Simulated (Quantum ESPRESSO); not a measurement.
# How volume moves the moments of CrCuO2, part 2 of 2

Aim: follow moments and order energies of CrCuO2 with volume.

Quantum ESPRESSO 7.5; PBEsol with U = 3.5 eV on Cr d and U = 6 eV on Cu d (ortho-atomic projectors); plane waves with GBRV 1.5 PBEsol potentials, no spin-orbit coupling.

So far, absolute magnetization (μB): step 2 (volume 0.94, ferro ++) 3.14; step 3 (Kohn–Sham states 32, start moments [3.0, -1.0, 0.0, 0.0] μB) 3.14.

**5. Volume 1.1, ferro ++**

Contents of pw.in:

```
&CONTROL
  calculation = 'scf'
  prefix = 'pwscf'
  outdir = './tmp'
  pseudo_dir = './pseudo'
  disk_io = 'nowf'
  tprnfor = .true.
  tstress = .true.
/
&SYSTEM
  ibrav = 0
  nat = 4
  ntyp = 3
  ecutwfc = 40
  ecutrho = 280
  nbnd = 33
  occupations = 'smearing'
  smearing = 'fd'
  degauss = 0.00999582
  nspin = 2
  starting_magnetization(1) = 0.2143
  starting_magnetization(2) = 0.0526
  starting_magnetization(3) = 0
/
&ELECTRONS
  conv_thr = 8d-09
  electron_maxstep = 150
  mixing_beta = 0.3
/
ATOMIC_SPECIES
Cr     51.9961 cr_pbesol_v1.5.uspp.F.UPF
Cu     63.5460 cu_pbesol_v1.2.uspp.F.UPF
O      15.9990 o_pbesol_v1.2.uspp.F.UPF
CELL_PARAMETERS bohr
   2.9001453880    1.6743997205   11.1191422020
  -2.9001453880    1.6743997205   11.1191422020
   0.0000000000   -3.3487994409   11.1191422020
ATOMIC_POSITIONS crystal
Cr      0.5000000000    0.5000000000    0.5000000000
Cu      0.0000000000    0.0000000000    0.0000000000
O       0.1079200000    0.1079200000    0.1079200000
O       0.8920800000    0.8920800000    0.8920800000
K_POINTS automatic
8 8 8 0 0 0
HUBBARD {ortho-atomic}
U Cr-3d 3.5000
U Cu-3d 6.0000
```

The run is started by

```console
$ OMP_NUM_THREADS=1 mpirun -n 2 pw.x -nk 2 -in pw.in > pw.out
```

Output:

```text
     [... lines left out ...]
Program PWSCF v.7.5 starts
     [... lines left out ...]
     number of atoms/cell      =            4
     [... lines left out ...]
     number of electrons       =        45.00
     number of Kohn-Sham states=           33
     kinetic-energy cutoff     =      40.0000  Ry
     charge density cutoff     =     280.0000  Ry
     scf convergence threshold =      8.0E-09
     [... lines left out ...]
     12 Sym. Ops., with inversion, found
     [... lines left out ...]
     number of k points=    65  Fermi-Dirac smearing, width (Ry)=  0.0100
     [... lines left out ...]
     iteration # 16     ecut=    40.00 Ry     beta= 0.30
     [... lines left out ...]
     Magnetic moment per site  (integrated on atomic sphere of radius R)
     atom   1 (R=0.138)  charge= 11.0285  magn=  2.6012
     atom   2 (R=0.128)  charge= 16.4449  magn= -0.0068
     atom   3 (R=0.128)  charge=  5.2403  magn= -0.0641
     atom   4 (R=0.128)  charge=  5.2403  magn= -0.0641
     [... lines left out ...]
     Tr[ns(  1)] (up, down, total) =   3.60856  0.50019  4.10875
     [... lines left out ...]
     Tr[ns(  2)] (up, down, total) =   4.76558  4.77544  9.54102
     [... lines left out ...]
     the Fermi energy is     9.9919 ev
!    total energy              =    -643.23547482 Ry
     estimated scf accuracy    <          3.1E-09 Ry
     smearing contrib. (-TS)   =      -0.00002691 Ry
     [... lines left out ...]
     total magnetization       =     3.00 Bohr mag/cell
     absolute magnetization    =     3.31 Bohr mag/cell
     convergence has been achieved in  16 iterations
     [... lines left out ...]
     Total force =     0.024256     Total SCF correction =     0.000007
     [... lines left out ...]
          total   stress  (Ry/bohr**3)                   (kbar)     P=     -120.28
     [... lines left out ...]
```

Run time: 3.4 min. Hardware: 2 MPI ranks of Intel Xeon 6975P-C (Granite Rapids), shared host; peak memory 0.41 GiB.

Numbers from this step:

| Item | Value |
| --- | --- |
| smearing term TS | 3.66e-4 eV |
| pressure | -12.03 GPa |
| magnetization | 3 μB |
| absolute magnetization | 3.315 μB |
| final state | ferromagnetic |
| largest moment | 2.601 μB |

The typed signs were not kept.

**6. An input with a fault**

One input was spoiled on purpose, to see how the program answers.

pw.in: that of step 5 with these lines changed.

```diff
@@ -23,6 +23,5 @@
   starting_magnetization(3) = 0
-/
 &ELECTRONS
   conv_thr = 8d-09
-  electron_maxstep = 150
+  electron_maxstep = 60
   mixing_beta = 0.3
@@ -33,6 +32,6 @@
 O      15.9990 o_pbesol_v1.2.uspp.F.UPF
-CELL_PARAMETERS bohr
-   2.9001453880    1.6743997205   11.1191422020
-  -2.9001453880    1.6743997205   11.1191422020
-   0.0000000000   -3.3487994409   11.1191422020
+CELL_PARAMETERS angstrom
+   1.4867000000    0.8583466452    5.7000000000
+  -1.4867000000    0.8583466452    5.7000000000
+   0.0000000000   -1.7166932904    5.7000000000
 ATOMIC_POSITIONS crystal
```

Output:

```text
     [... lines left out ...]
Program PWSCF v.7.5 starts
     Error in routine  read_namelists (1):
      bad line in namelist &system: "&ELECTRONS" (error could be in the previous line)
 %%%%%%%%%%%%%%%%%%%%%%%%%%%%%%%%%%%%%%%%%%%%%%%%%%%%%%%%%%%%%%%%%%%%%%%%%%%%%%
     stopping ...
```

Run time: 0.63 s. Hardware: 2 MPI ranks; peak memory 0.05 GiB.

The program refused the input before any cycle.

The program's message: “read_namelists (1): bad line in namelist &system: "&ELECTRONS" (error could be in the previous line)”

The fault put into the input: a namelist without its slash.

**7. The series**

The runs not shown differ from these in the moved quantity alone.

States, by row:

```csv
volume,ferro ++,ferri +-,no spin polarisation
0.94,ferromagnetic,ferromagnetic,non-magnetic
0.97,ferromagnetic,ferromagnetic,non-magnetic
1,ferromagnetic,ferromagnetic,non-magnetic
1.03,ferromagnetic,ferromagnetic,non-magnetic
1.06,ferromagnetic,ferromagnetic,non-magnetic
1.1,ferromagnetic,ferromagnetic,non-magnetic
```

Largest site moment, ferro ++ = ferri +- against volume:

```csv
volume (factor),"largest site moment, ferro ++ = ferri +- (μB)"
0.9400,2.44
0.9700,2.47
1.0000,2.50
1.0300,2.53
1.0600,2.56
1.1000,2.60
```

Table of energy less that of the parallel start by volume; values in meV a seeded atom:

```csv
volume (factor),ferri +-,no spin polarisation
0.9400,-1.3e-5,1589
0.9700,8.5e-6,1631
1.0000,-5.0e-6,1670
1.0300,1.7e-6,1707
1.0600,3.9e-6,1740
1.1000,-4.3e-6,1782
```

Table of energy over the lowest by volume; values in meV an atom:

```csv
volume (factor),ferro ++,ferri +-,no spin polarisation
0.9400,35.7,35.7,830
0.9700,11.1,11.1,827
1.0000,0,0,835
1.0300,0.497,0.497,854
1.0600,10.8,10.8,881
1.1000,37.1,37.1,928
```

**8. What came out**

| Quantity | Value |
| --- | --- |
| moment, parallel start | 2.44 to 2.60 μB |
| states met from these starts | ferromagnetic |

What this shows: The moment of the parallel start goes from 2.44 μB at 0.94 to 2.60 μB at 1.1. The net moment of the cell goes from 3 to 3 μB. The radius of the spheres follows the nearest distance, so part of the change of the site moments is the spheres'. Some or all runs of the second start lost their moments or typed signs, and their energies are those of the state reached. The largest moment of the start ferri +- lies between 2.44 and 2.60 μB. Energies are free energies at an electronic temperature of 1580 K, which lowers moments and differences where the moments are itinerant.

[Logs and program files are shortened in this print: banners, set-up blocks, solver, clock and traceback lines can be left out without a mark of their own.]

[Logs are printed without paths, hosts, clocks, repeated set-up lines and the standing remarks that a program may print on its own settings, such as how far it seeks lower states.]

[Hosts, paths, dates, database ids (printed as entryN), source tags and the programs' standing remarks are cut or masked in the printed files.]

[Where a cell is said to come from a database of computed structures, the database is the Materials Project.]
